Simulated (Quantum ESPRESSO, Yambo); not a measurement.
# Quasiparticle gap of Mg2Si (Fm-3m) in Yambo, part 2 of 3

Aim: the G0W0 gap of Mg2Si (Fm-3m) on PBE, step by step.

Quantum ESPRESSO 7.5 and Yambo 5.3.0; PBE and many-body steps on it, plane waves. Known limits of the many-body steps: not at the basis limit; coarse k mesh.

So far. Step 2 (Ground state): The gap is indirect, with the least direct gap 1.66 eV higher. Step 3 (Bands along the symmetry lines): The gap is 0.203 eV, as in the run before at this level.

## (4) Empty states on the mesh, 4×4×4 mesh, 157 bands

Level of this step: DFT, PBE, plane waves, norm-conserving pseudopotentials (Quantum ESPRESSO).

The sums over transitions need many empty states on a uniform mesh; this step solves for them.

Input file pw.in:

```
&control
  calculation = 'nscf'
  prefix = 'x'
  outdir = 'o'
  pseudo_dir = 'pseudo'
/
&system
  ibrav = 0
  nat = 3
  ntyp = 2
  ecutwfc = 76.0
  nbnd = 157
  force_symmorphic = .true.
/
&electrons
  conv_thr = 1e-9
  electron_maxstep = 80
  diago_full_acc = .true.
  diago_thr_init = 5e-6
/
ATOMIC_SPECIES
  Mg 24.305 Mg.upf
  Si 28.085 Si.upf
CELL_PARAMETERS angstrom
  -0.0000000000 3.1750000000 3.1750000000
  3.1750000000 -0.0000000000 3.1750000000
  3.1750000000 3.1750000000 -0.0000000000
ATOMIC_POSITIONS crystal
  Mg 0.2500000000 0.2500000000 0.2500000000
  Mg 0.7500000000 0.7500000000 0.7500000000
  Si 0.0000000000 0.0000000000 0.0000000000
K_POINTS automatic
  4 4 4 0 0 0
```

On the command line:

```
$ OMP_NUM_THREADS=1 mpirun -n 4 pw.x -nk 4 -in pw.in > pw.out
```

The program printed:

```text
[banner, memory and clock lines left out]
Program PWSCF v.7.5 starts

     Atomic positions and unit cell read from directory:
     o/x.save/

     Message from routine setup:
     using ibrav=0 with symmetry is DISCOURAGED, use correct ibrav instead

     G-vector sticks info

     bravais-lattice index     =            0
     lattice parameter (alat)  =       8.4851  a.u.
     unit-cell volume          =     431.9742 (a.u.)^3
     number of atoms/cell      =            3
     number of atomic types    =            2
     number of electrons       =        24.00
     number of Kohn-Sham states=          157
     kinetic-energy cutoff     =      76.0000  Ry
     charge density cutoff     =     304.0000  Ry
     Exchange-correlation= PBE
                           (   1   4   3   4   0   0   0)

     celldm(1)=   8.485112  celldm(2)=   0.000000  celldm(3)=   0.000000
     celldm(4)=   0.000000  celldm(5)=   0.000000  celldm(6)=   0.000000

     crystal axes: (cart. coord. in units of alat)
               a(1) = (  -0.000000   0.707107   0.707107 )
               a(2) = (   0.707107  -0.000000   0.707107 )
               a(3) = (   0.707107   0.707107  -0.000000 )

     reciprocal axes: (cart. coord. in units 2 pi/alat)
               b(1) = ( -0.707107  0.707107  0.707107 )
               b(2) = (  0.707107 -0.707107  0.707107 )
               b(3) = (  0.707107  0.707107 -0.707107 )
     Pseudo is Norm-conserving, Zval = 10.0
     Generated using ONCVPSP code by D. R. Hamann
     Using radial grid of 1510 points,  4 beta functions with:
     Pseudo is Norm-conserving + core correction, Zval =  4.0
     Generated using ONCVPSP code by D. R. Hamann
     Using radial grid of 1510 points,  6 beta functions with:
     Mg               10.00    24.30500     Mg( 1.00)
     Si                4.00    28.08500     Si( 1.00)

     48 Sym. Ops., with inversion, found

   Cartesian axes

     site n.     atom                  positions (alat units)
         1        Mg     tau(   1) = (   0.3535534   0.3535534   0.3535534  )
         2        Mg     tau(   2) = (   1.0606602   1.0606602   1.0606602  )
         3        Si     tau(   3) = (   0.0000000   0.0000000   0.0000000  )

     number of k points=     8
                       cart. coord. in units 2pi/alat
        k(    1) = (   0.0000000   0.0000000   0.0000000), wk =   0.0312500
        k(    2) = (   0.1767767   0.1767767  -0.1767767), wk =   0.2500000
        k(    3) = (  -0.3535534  -0.3535534   0.3535534), wk =   0.1250000
[...]
k(    7) = (  -0.7071068   0.0000000   0.0000000), wk =   0.0937500
        k(    8) = (  -0.7071068   0.3535534   0.0000000), wk =   0.1875000

     Dense  grid:    38781 G-vectors     FFT dimensions: (  48,  48,  48)

     The potential is recalculated from file :
     o/x.save/charge-density

     Starting wfcs are   14 randomized atomic wfcs +  143 random wfcs

     Band Structure Calculation

     End of band structure calculation

          k = 0.0000 0.0000 0.0000 (  4909 PWs)   bands (ev):

   -70.1138 -70.1107 -36.8900 -36.8900 -36.8900 -36.8756 -36.8756 -36.8756
    -3.2564   5.8639   5.8639   5.8639   7.7251   8.4277   8.4277   8.4277
    11.5363  11.5363  12.3402  13.1680  13.1680  13.1680  17.0719  22.8712
[...]
[... 8 further rows ...]
[...]
92.9982  92.9982  94.1078  95.0133  95.4896

          k = 0.1768 0.1768-0.1768 (  4822 PWs)   bands (ev):

[...]
[... 8 further rows ...]
[...]
92.3883  93.1988  93.1988  93.2677  95.0762

          k =-0.3536-0.3536 0.3536 (  4850 PWs)   bands (ev):

[...]
52.3766  52.6742  53.8839  53.8839  54.1025  55.6677  57.2092  57.2092
     [... 8 further rows ...]
    91.1433  91.4030  91.4030  92.2257  92.2257  94.1053  94.9222  94.9222
    95.2850  95.2850  95.5691  96.1293  96.1293

          k = 0.3536 0.0000 0.0000 (  4833 PWs)   bands (ev):

     [... further k-points ...]

     highest occupied, lowest unoccupied level (ev):     5.8639    6.0666

     XML data file, pseudopotentials, collected wavefunctions
```

Elapsed: 14 s, on 4 MPI ranks of Arm Neoverse V1, shared host; peak memory 0.47 GiB; 54 s of CPU time.

Numbers from this step:

* gap: 0.2027 eV
* k of the valence top: 0, 0, 0
* k of the conduction bottom: 0, -0.5, -0.5
* least direct gap: 1.861 eV
* k points computed: 8
* lowest point of the top converged band, above the valence top: 89.2123 eV

On this mesh the gap is 0.203 eV.

## (5) Conversion and set-up

This step: Yambo 5.3.0; conversion and set-up on PBE, plane waves, norm-conserving pseudopotentials.

The states are converted to the many-body program's format and the q mesh is built.

On the command line:

```
$ (cd o/x.save; p2y > p2y.log; mv SAVE ../..); yambo > setup.log
```

The program printed:

```text
 Yambo, version 5.3.0

 [02] CORE Variables Setup
 =========================

  [02.01] Unit cells
  ==================

  Cell kind             :  FCC
  Atoms in the cell     :  Mg  Si
  number of Mg atoms    :  2
  number of Si atoms    :  1

  List of atomic masses
  Mass of Mg    :  24.30500
  Mass of Si    :  28.08500

  List of atomic coordinates    : [cc]
  Mg1       :  2.999940  2.999940  2.999940  order 1
  Mg2       :  8.999821  8.999821  8.999821  order 2
  Si1       :  0.000000  0.000000  0.000000  order 3

  Alat factors          :  5.999880  5.999880  5.999880 [a.u.]
  Direct lattice volume :  431.9742 [a.u.]
  Direct lattice vectors:  A[ 1 ]  A[ 2 ]  A[ 3 ]
   A[ 1 ]: -0.000000  1.000000  1.000000  [iru]
  -0.000000  5.999880  5.999880  [cc]
   A[ 2 ]:  1.000000 -0.000000  1.000000  [iru]
   5.999880 -0.000000  5.999880  [cc]
   A[ 3 ]:  1.000000  1.000000 -0.000000  [iru]
   5.999880  5.999880 -0.000000  [cc]

  Recip. lattice volume :  0.574225 [a.u.]
  Recip. lattice vectors:  B[ 1 ]  B[ 2 ]  B[ 3 ]
   B[ 1 ]: -0.500000  0.500000  0.500000  [iku]
  -0.523609  0.523609  0.523609  [cc]
   B[ 2 ]:  0.500000 -0.500000  0.500000  [iku]
   0.523609 -0.523609  0.523609  [cc]
   B[ 3 ]:  0.500000  0.500000 -0.500000  [iku]
   0.523609  0.523609 -0.523609  [cc]

  [02.02] Symmetries
  ==================

  Inversion symmetry    : yes
  Spatial inversion     : yes
  Inversion index       :  25
  K-space Time-reversal : no
  Magnetic symmetries   : no
  Group table correct   : yes
  Symmetries units      :  [cc]

   [S  1]:   1.0000     -0.75167E-17 -0.75167E-17 -0.75167E-17   1.0000      0.75167E-17  0.75167E-17  0.75167E-17   1.0000
   [S  2]:  -1.0000      0.75167E-17 -0.75167E-17  0.75167E-17  -1.0000      0.75167E-17 -0.75167E-17 -0.75167E-17   1.0000
   [S  3]:  -1.0000     -0.75167E-17  0.75167E-17  0.75167E-17   1.0000     -0.75167E-17 -0.75167E-17  0.75167E-17  -1.0000
[...]
[... 36 further rows ...]
   [S 47]: -0.75167E-17   1.0000      0.75167E-17  0.75167E-17 -0.75167E-17  -1.0000       1.0000      0.75167E-17 -0.75167E-17
   [S 48]: -0.75167E-17  -1.0000     -0.75167E-17  0.75167E-17  0.75167E-17   1.0000       1.0000     -0.75167E-17  0.75167E-17

  [02.03] Reciprocal space
  ========================

  nG shells         :   373
  nG charge         :   38781
  nG WFs            :   5795
  nC WFs            :   4909
  G-vecs. in first 37 shells:  [ Number ]
     1    9   15   27   51   59   65   89  113
    137   169   181   229   259   283   307   331   339
    387   411   459   531   537   561   609   645   701
[...]
1139
  ...
  Shell energy in first 37 shells:  [ mHa ]
[...]
6991.25      7128.33      7676.66      8087.91      8773.33      9184.58      9321.66      9870.00      10281.2
[...]
BZ  K-points                                      :   64

  K/Q-points units:
  rlu = crystal or reduced units; cc = cartesian coordinates; iku = interal k-units

  K [1]          [rlu]:  0.000000  0.000000  0.000000
         WF components:   4909
  K [2]          [rlu]: -0.54531E-17 -0.54531E-17  0.25000
         WF components:   4822
  K [3]          [rlu]:  0.10906E-16  0.10906E-16 -0.50000
         WF components:   4850
  K [4]          [rlu]:  0.74882E-17  0.25000      0.25000
         WF components:   4833
  K [5]          [rlu]:  0.13856E-16  0.25000     -0.50000
         WF components:   4839
  [... 2 further k-points ...]
  K [8]          [rlu]:  0.250000 -0.500000 -0.250000
         WF components:   4788

  [02.05] Energies & Occupations
  ==============================

  [X] === General ===
  [X] Electronic Temperature                        :  0.000000  0.000000 [eV K]
  [X] Bosonic    Temperature                        :  0.000000  0.000000 [eV K]
  [X] Finite Temperature mode                       : no
  [X] El. density                                   :  0.37493E+24 [cm-3]
  [X] Fermi Level                                   :  5.863858 [eV]

  [X] === Gaps and Widths ===
  [X] Conduction Band Min                           :  0.202745 [eV]
  [X] Valence Band Max                              :  0.000000 [eV]
  [X] Filled Bands                                  :  12
  [X] Empty Bands                                   :   13  157
  [X] Direct Gap                                    :  1.861212 [eV]
  [X] Direct Gap localized at k                     :  1
  [X] Indirect Gap                                  :  0.202745 [eV]
  [X] Indirect Gap between kpts                     :   1   7
  [X] Last valence band width                       :  2.659366 [eV]
  [X] 1st conduction band width                     :  2.470837 [eV]

  E @ K [1]:  [eV]
  -75.97768 -75.97459 -42.75387 -42.75387 -42.75387 -42.73945 -42.73945 -42.73945
   -9.1202     -0.11418E-09 -0.69008E-10   0.0000       1.8612       2.5638       2.5638       2.5638
    5.67245   5.67245   6.47638   7.30411   7.30411   7.30411  11.20807  17.00730
  occ @ K [1]
[...]
E @ K [2]:  [eV]
[...]
occ @ K [2]
[...]
E @ K [3]:  [eV]
[...]
occ @ K [3]
[...]
E @ K [4]:  [eV]
[...]
occ @ K [4]
[...]
E @ K [5]:  [eV]
[...]
occ @ K [5]
[...]
[... 2 further k-points ...]
  E @ K [8]:  [eV]
[...]
occ @ K [8]
[...]
2.000000  2.000000  2.000000  2.000000  0.000000  0.000000  0.000000  0.000000
   0.000000  0.000000  0.000000  0.000000  0.000000  0.000000  0.000000  0.000000

 [03] Transferred momenta grid and indexing
 ==========================================

 IBZ Q-points                                      :   8
 BZ  Q-points                                      :   64

 K/Q-points units:
 rlu = crystal or reduced units; cc = cartesian coordinates; iku = interal k-units

 Q [1]          [rlu]:  0.000000  0.000000  0.000000
 Q [2]          [rlu]: -0.54531E-17 -0.54531E-17  0.25000
 Q [3]          [rlu]:  0.10906E-16  0.10906E-16 -0.50000
[...]
Q [7]          [rlu]: -0.14976E-16 -0.50000     -0.50000
 Q [8]          [rlu]:  0.250000 -0.500000 -0.250000

  [03.01] X indexes
  =================

   [03.01.01] Sigma indexes
   ========================

 [06] Game Over & Game summary
```

(Part 2 of 3 ends here.)

[Paths, hosts, dates, memory and timing lines, banners, echoed tables and standing remarks are left out of the program output.]

[Logs are printed without paths, hosts, clocks, repeated set-up lines and the standing remarks that a program may print on its own settings, such as how far it seeks lower states.]

[Runs of the session that timed out or met a known fault of the program may be left out.]

[Hosts, paths, dates, database ids (printed as entryN), source tags and the programs' standing remarks are cut or masked in the printed files.]
